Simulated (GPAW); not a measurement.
Consider Cu2Se (Berzelianite, F-43m).

```
Se Cu
1.0
     0.00000    2.92000    2.92000
     2.92000    0.00000    2.92000
     2.92000    2.92000    0.00000
Se Cu
1 2
Direct
  0.00000 0.00000 0.00000
  0.50000 0.50000 0.50000
  0.75000 0.75000 0.75000
```

Absorber: atom 1, with 4 Cu at 2.53 Å and 6 Cu at 2.92 Å (10-fold, site symmetry -43m). Method: GPAW, PBE, excited-electron core hole (neutral cell), 12-atom cell with 5.8 Å between holes, 5×5×5 k points, dipole transitions, Gaussian full width 2.33 eV up to 4 eV, rising linearly to 3.5 eV at 25 eV.

The database entry behind the starting cell is an old determination (1945), so it need not match the best structure at ambient conditions.

Question: Predict the near-edge structure at the Se K edge.

Main maxima up to 30 eV above the zero (height): 4.0 eV (2.04), 14.4 eV (0.99), 23.4 eV (1.00) and 29.6 eV (1.05). A K edge sees empty p states on the absorber. 

The Se K spectrum (energy from the lowest empty level; intensity scaled to a mean of 1 over the first 20 eV):

| E (eV) | intensity |
| --- | --- |
| -2.00 | 0.03 |
| -1.25 | 0.14 |
| -0.50 | 0.39 |
| 0.25 | 0.73 |
| 1.00 | 1.02 |
| 1.75 | 1.30 |
| 2.50 | 1.63 |
| 3.25 | 1.93 |
| 4.00 | 2.04 |
| 4.75 | 1.90 |
| 5.50 | 1.61 |
| 6.25 | 1.25 |
| 7.00 | 0.86 |
| 7.75 | 0.56 |
| 8.50 | 0.41 |
| 9.25 | 0.39 |
| 10.00 | 0.46 |
| 10.75 | 0.58 |
| 11.50 | 0.73 |
| 12.25 | 0.85 |
| 13.00 | 0.93 |
| 13.75 | 0.97 |
| 14.50 | 0.99 |
| 15.25 | 0.95 |
| 16.00 | 0.87 |
| 16.75 | 0.78 |
| 17.50 | 0.75 |
| 18.25 | 0.75 |
| 19.00 | 0.78 |
| 19.75 | 0.84 |
| 20.50 | 0.91 |
| 21.25 | 0.97 |
| 22.00 | 0.99 |
| 22.75 | 1.00 |
| 23.50 | 1.00 |
| 24.25 | 1.00 |
| 25.00 | 0.97 |
| 25.75 | 0.94 |
| 26.50 | 0.91 |
| 27.25 | 0.91 |
| 28.00 | 0.96 |
| 28.75 | 1.02 |
| 29.50 | 1.05 |
| 30.25 | 1.03 |
| 31.00 | 0.97 |
| 31.75 | 0.92 |

The script folds with a Gaussian, whereas the core hole's own line is a Lorentzian, so the onset is too steep and the first peak too high. The unit cell's mesh shows no gap over 0.35 eV. That is right for a metallic compound; for a small-gap or correlated insulator it would be the fault of the functional or of the assumed magnetic order, and the hole would be screened too well. The holes are only 5.8 Å apart, so the shape is probably not converged with cell size; no larger cell was run here. Lifetime broadening is put in by hand, and intensities beyond about 20 eV depend on it and on the partial waves. The structure is a published determination, not relaxed.

Run times and hardware (GPAW, PBE, Cu2Se, cutoff 430 eV), all on 4 MPI ranks of AMD EPYC 7R43 (Zen 3), shared host:

| run | atoms | k-mesh | spectrum's k-mesh | empty bands | core hole | wall time |
| --- | --- | --- | --- | --- | --- | --- |
| SCF | 3 | 7×7×7 | – | – | – | 5.8 s |
| core-level spectrum | 12 | 4×4×4 | 5×5×5 | 121 | XCH | 39 s |

[Banner, clock and machine lines of the logs are left out without a mark of their own.]

[Logs are printed without paths, hosts, clocks, repeated set-up lines and the standing remarks that a program may print on its own settings, such as how far it seeks lower states.]

[Hosts, paths, dates, database ids (printed as entryN), source tags and the programs' standing remarks are cut or masked in the printed files.]

[Lists of maxima count a maximum above −3 eV only where it reaches 4 % of the highest in the window and stands out from its surroundings by 2 % of it (1.5 % where it reaches 55 %); shoulders and weaker maxima are passed over, and of the rest the first, up to two pre-edge ones and the few strongest are named.]
